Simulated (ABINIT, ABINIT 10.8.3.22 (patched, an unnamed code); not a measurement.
# AlN (P6_3/mmc): G0W0 with ABINIT, start to end

How does a plane-wave GW calculation on AlN (P6_3/mmc) run from the first input to the gap?

Calculated with ABINIT 10.8.3.22 (patched build); LDA and many-body steps on it, plane waves.

### Step 1. The structure

It takes space group P6_3/mmc (No. 194, hexagonal). The conventional cell has a = 3.312 Å, b = 3.312 Å, c = 4.188 Å, α = 90.00°, β = 90.00°, γ = 120.00°. Nearest to Al lie 5 N at 1.91 to 2.09 Å. Nearest to N lie 5 Al at 1.91 to 2.09 Å. Farther neighbours and most contacts between anions are not listed.

The cell and positions are those that the Materials Project relaxed with its own functionals (PBE, PBE+U or r2SCAN), kept fixed. This is not the form that AlN usually takes at ambient conditions.

### Step 2. Ground state

This step: ABINIT 10.8.3.22 (patched build); DFT, LDA, plane waves, norm-conserving pseudopotentials.

The ground-state density comes first.

Input file run.abi:

```
acell 3*1.0 Angstrom
rprim 
  3.312115741816 -0.000000000004 0.000000000000
  -1.656057870905 2.868376372688 0.000000000000
  0.000000000000 0.000000000000 4.187563000000
ntypat 2
znucl 13 7
natom 4
typat 1 1 2 2
xred 
  0.333333333333 0.666666666667 0.750000000000
  0.666666666667 0.333333333333 0.250000000000
  0.333333333333 0.666666666667 0.250000000000
  0.666666666667 0.333333333333 0.750000000000
pp_dirpath "pseudos"
pseudos "Al.upf, N.upf"
ecut 36
ngkpt 6 6 6
nshiftk 1
shiftk 0 0 0
kptopt 1
chksymbreak 0
nband 14
occopt 1
tolvrs 1e-10
nstep 60
prtwf 0
optforces 0
optstress 0
indata_prefix "in"
outdata_prefix "out"
tmpdata_prefix "tmp"
```

Run with:

```sh
abinit run.abi > log
```

Numbers of over 12 decimals in the logs are rounded to 6 here.

What it wrote:

```text
.Version 10.8.3.22 of ABINIT. v10.8.2 released Aug 2026.

 Symmetries : space group P6_3/m m c (#194); Bravais hP (primitive hexag.)
================================================================================
 Values of the parameters that define the memory need of the present run
     intxc =       0    ionmov =       0      iscf =       7    lmnmax =       6
     lnmax =       6     mgfft =      45  mpssoang =       3    mqgrid =    3001
     natom =       4  nloc_mem =       1    nspden =       1   nspinor =       1
    nsppol =       1      nsym =      24    n1xccc =    2501    ntypat =       2
    occopt =       1   xclevel =       1
-    mband =          14        mffmem =           1         mkmem =          28
       mpw =        2800          nfft =       58320          nkpt =          28
================================================================================
  Rough estimation (10% accuracy) of disk space for files :
================================================================================

--------------------------------------------------------------------------------
------------- Echo of variables that govern the present computation ------------
--------------------------------------------------------------------------------
 -outvars: echo values of preprocessed input variables --------
            acell      1.8897261259E+00  1.8897261259E+00  1.8897261259E+00 Bohr

      chksymbreak           0
             ecut      3.60000000E+01 Hartree
-          fftalg         112

              ixc       -1012
              kpt      0.00000000E+00  0.00000000E+00  0.00000000E+00
                       1.66666667E-01  0.00000000E+00  0.00000000E+00
                       3.33333333E-01  0.00000000E+00  0.00000000E+00
                       5.00000000E-01  0.00000000E+00  0.00000000E+00
                       1.66666667E-01  1.66666667E-01  0.00000000E+00
                       3.33333333E-01  1.66666667E-01  0.00000000E+00
                       3.33333333E-01  3.33333333E-01  0.00000000E+00
                       0.00000000E+00  0.00000000E+00  1.66666667E-01
                       1.66666667E-01  0.00000000E+00  1.66666667E-01
   [... 17 further rows ...]
                       3.33333333E-01  1.66666667E-01  5.00000000E-01
                       3.33333333E-01  3.33333333E-01  5.00000000E-01
         kptrlatt        6    0    0      0    6    0      0    0    6
          kptrlen      3.75539499E+01
P           mkmem          28
            natom           4
            nband          14
            ngfft          36      36      45
             nkpt          28
            nstep          60
             nsym          24
           ntypat           2
              occ      2.000000  2.000000  2.000000  2.000000  2.000000  2.000000
                       2.000000  2.000000  0.000000  0.000000  0.000000  0.000000
                       0.000000  0.000000
        optforces           0
        optstress           0
            prtwf           0
            rprim      3.3121157418E+00 -4.0000000000E-12  0.0000000000E+00
[...]
spgroup         194

           tolvrs      1.00000000E-10

             xred      3.3333333333E-01  6.6666666667E-01  7.5000000000E-01
[...]
znucl       13.00000    7.00000

================================================================================

 chkinp: Checking input parameters for consistency.

================================================================================
== DATASET  1 ==================================================================
-   mpi_nproc: 1, omp_nthreads: -1 (-1 if OMP is not activated)

--- !DatasetInfo
iteration_state: {dtset: 1, }
dimensions: {natom: 4, nkpt: 28, mband: 14, nsppol: 1, nspinor: 1, nspden: 1, mpw: 2800, }
cutoff_energies: {ecut:  36.0, pawecutdg:  -1.0, }
electrons: {nelect:   1.60000000E+01, charge:   0.00000000E+00, occopt:   1.00000000E+00, tsmear:   1.00000000E-02, }

 Real(R)+Recip(G) space primitive vectors, cartesian coordinates (Bohr,Bohr^-1):
 R(1)=  6.2589916  0.0000000  0.0000000  G(1)=  0.1597701  0.0922433  0.0000000
 R(2)= -3.1294958  5.4204458  0.0000000  G(2)=  0.0000000  0.1844867  0.0000000
 R(3)=  0.0000000  0.0000000  7.9133472  G(3)=  0.0000000  0.0000000  0.1263688
 Unit cell volume ucvol=  2.6847237E+02 bohr^3
 Angles (23,13,12)=  9.00000000E+01  9.00000000E+01  1.20000000E+02 degrees

 getcut: wavevector=  0.0000  0.0000  0.0000  ngfft=  36  36  45
         ecut(hartree)=     36.000   => boxcut(ratio)=   2.05862

--- Pseudopotential description ------------------------------------------------
- Al Generated using ONCVPSP code by D. R. Hamann
- 13.00000   3.00000  180309                  znucl, zion, pspdat
12 -1012 2 -1 1854                            pspcod,pspxc,lmax,lloc,mmax
     nproj     2     2     2
  pspatm : epsatm=    0.57439143
         --- l  ekb(1:nproj) -->
[...]
pspatm: atomic psp has been read  and splines computed

- N Generated using ONCVPSP code by D. R. Hamann
-  7.00000   5.00000  180309                  znucl, zion, pspdat
12 -1012 1 -1 1058                            pspcod,pspxc,lmax,lloc,mmax
     nproj     2     2     0
  pspatm : epsatm=    5.30777321
         --- l  ekb(1:nproj) -->
[...]
pspatm: atomic psp has been read  and splines computed

   1.88229268E+02                                ecore*ucvol(ha*bohr**3)
--------------------------------------------------------------------------------

_setup2: Arith. and geom. avg. npw (full set) are    2770.097    2770.078

================================================================================

--- !BeginCycle
iteration_state: {dtset: 1, }
solver: {iscf: 7, nstep: 60, nline: 4, wfoptalg: 0, }
tolerances: {tolvrs: 1.00E-10, }

     iter   Etot(hartree)      deltaE(h)  residm     vres2
 ETOT  1  -25.364554650060    -2.536E+01 9.501E-02 9.773E+02
 ETOT  2  -25.433954184157    -6.940E-02 4.963E-02 7.267E+02
 ETOT  3  -25.670472669192    -2.365E-01 2.303E-02 2.857E+00
 ETOT  4  -25.671490715451    -1.018E-03 6.490E-03 6.610E-02
 ETOT  5  -25.671504993483    -1.428E-05 7.510E-03 1.440E-03
 ETOT  6  -25.671505136974    -1.435E-07 7.378E-03 9.892E-05
 ETOT  7  -25.671505175340    -3.837E-08 3.906E-03 1.504E-06
 ETOT  8  -25.671505175913    -5.734E-10 1.571E-03 9.397E-10
 ETOT  9  -25.671505175914    -2.771E-13 4.447E-04 4.426E-11

 At SCF step    9       vres2   =  4.43E-11 < tolvrs=  1.00E-10 =>converged.

--- !ResultsGS
iteration_state: {dtset: 1, }
comment   : Summary of ground state results
lattice_vectors:
- [  6.2589916,  -0.0000000,   0.0000000, ]
- [ -3.1294958,   5.4204458,   0.0000000, ]
- [  0.0000000,   0.0000000,   7.9133472, ]
lattice_lengths: [   6.25899,    6.25899,    7.91335, ]
lattice_angles: [ 90.000,  90.000, 120.000, ] # degrees, (23, 13, 12)
lattice_volume:   2.6847237E+02
convergence: {deltae: -2.771E-13, res2:  4.426E-11, residm:  4.447E-04, diffor:  0.000E+00, }
etotal    :  -2.56715052E+01
entropy   :   0.00000000E+00
fermie    :   2.74842722E-01
cartesian_stress_tensor: null
pressure_GPa: null
xred      :
- [  3.3333E-01,   6.6667E-01,   7.5000E-01, Al]
- [  6.6667E-01,   3.3333E-01,   2.5000E-01, Al]
- [  3.3333E-01,   6.6667E-01,   2.5000E-01,  N]
- [  6.6667E-01,   3.3333E-01,   7.5000E-01,  N]
cartesian_forces: null
force_length_stats: {min: null, max: null, mean: null, }

 Integrated electronic density in atomic spheres:
 ------------------------------------------------
 Atom  Sphere_radius  Integrated_density
[...]
4        2.00000          5.36280081
================================================================================

 ----iterations are completed or convergence reached----

 Mean square residual over all n,k,spin=   32.094E-07; max=  44.470E-05
 reduced coordinates (array xred) for    4 atoms
       0.333333333333      0.666666666667      0.750000000000
       0.666666666667      0.333333333333      0.250000000000
       0.333333333333      0.666666666667      0.250000000000
       0.666666666667      0.333333333333      0.750000000000
 rms dE/dt=  0.0000E+00; max dE/dt=  0.0000E+00; dE/dt below (all hartree)
    1       0.000000000000      0.000000000000      0.000000000000
    2       0.000000000000      0.000000000000      0.000000000000
    3       0.000000000000      0.000000000000      0.000000000000
    4       0.000000000000      0.000000000000      0.000000000000

 cartesian coordinates (angstrom) at end:
    1      2e-12     1.912251     3.140672
    2      1.656058     0.956125     1.046891
    3      2e-12     1.912251     1.046891
    4      1.656058     0.956125     3.140672
 length scales=  1.889726125908  1.889726125908  1.889726125908 bohr
              =  1.000000000000  1.000000000000  1.000000000000 angstroms
 prteigrs : about to open file out_EIG
 Fermi (or HOMO) energy (hartree) =   0.27484   Average Vxc (hartree)=  -0.41157
 Eigenvalues (hartree) for nkpt=  28  k points:
 kpt#   1, nband= 14, wtk=  0.00463, kpt=  0.0000  0.0000  0.0000 (reduced coord)
  -0.33554   -0.19833    0.02160    0.15479    0.15479    0.21596    0.21596    0.27484
   0.39603    0.43142    0.57190    0.57190    0.68118    0.68119
 prteigrs : prtvol=0 or 1, do not print more k-points.

--- !EnergyTerms
iteration_state     : {dtset: 1, }
comment             : Components of total free energy in Hartree
kinetic             :  1.64485010922262E+01
hartree             :  5.55346338320643E+00
xc                  : -8.51495491632127E+00
Ewald energy        : -2.21794904122372E+01
psp_core            :  7.01112252912072E-01
local_psp           : -1.61982292738659E+01
non_local_psp       : -1.48190730183384E+00
total_energy        : -2.56715051759136E+01
total_energy_eV     : -6.98557242857485E+02
band_energy         :  6.22492492156048E-01

== END DATASET(S) ==============================================================
================================================================================

 -outvars: echo values of variables after computation  --------
           etotal     -2.5671505176E+01
            nband          14
             nkpt          28
          spgroup         194
 [... the other variables as echoed above ...]

 Calculation completed.
```

Wall time 25 s (1 MPI rank of Arm Neoverse V2, shared host); peak memory 0.08 GiB.

This step gave:

```
total energy               : -698.5572 eV
gap                        : 3.298 eV
k of the valence top       : 0, 0, 0
k of the conduction bottom : 0, 0, 0
least direct gap           : 3.298 eV
```

The gap is direct, at Γ.

[end of part 1 of 3]

[Paths, hosts, dates, memory and timing lines, banners, echoed tables and standing remarks are left out of the program output.]

[Logs are printed without paths, hosts, clocks, repeated set-up lines and the standing remarks that a program may print on its own settings, such as how far it seeks lower states.]

[Runs of the session that timed out or met a known fault of the program may be left out.]

[Hosts, paths, dates, database ids (printed as entryN), source tags and the programs' standing remarks are cut or masked in the printed files.]

[G0W0 gaps are taken among the corrected bands and points alone; a level outside them can change the order at an edge.]

[Where the unnamed code stands beside ABINIT at settings called matched, ABINIT's density can come from a denser mesh and the files from another edition; pairs whose starting gaps differed by over 0.03 eV were left out, so agreement reads better than it is.]
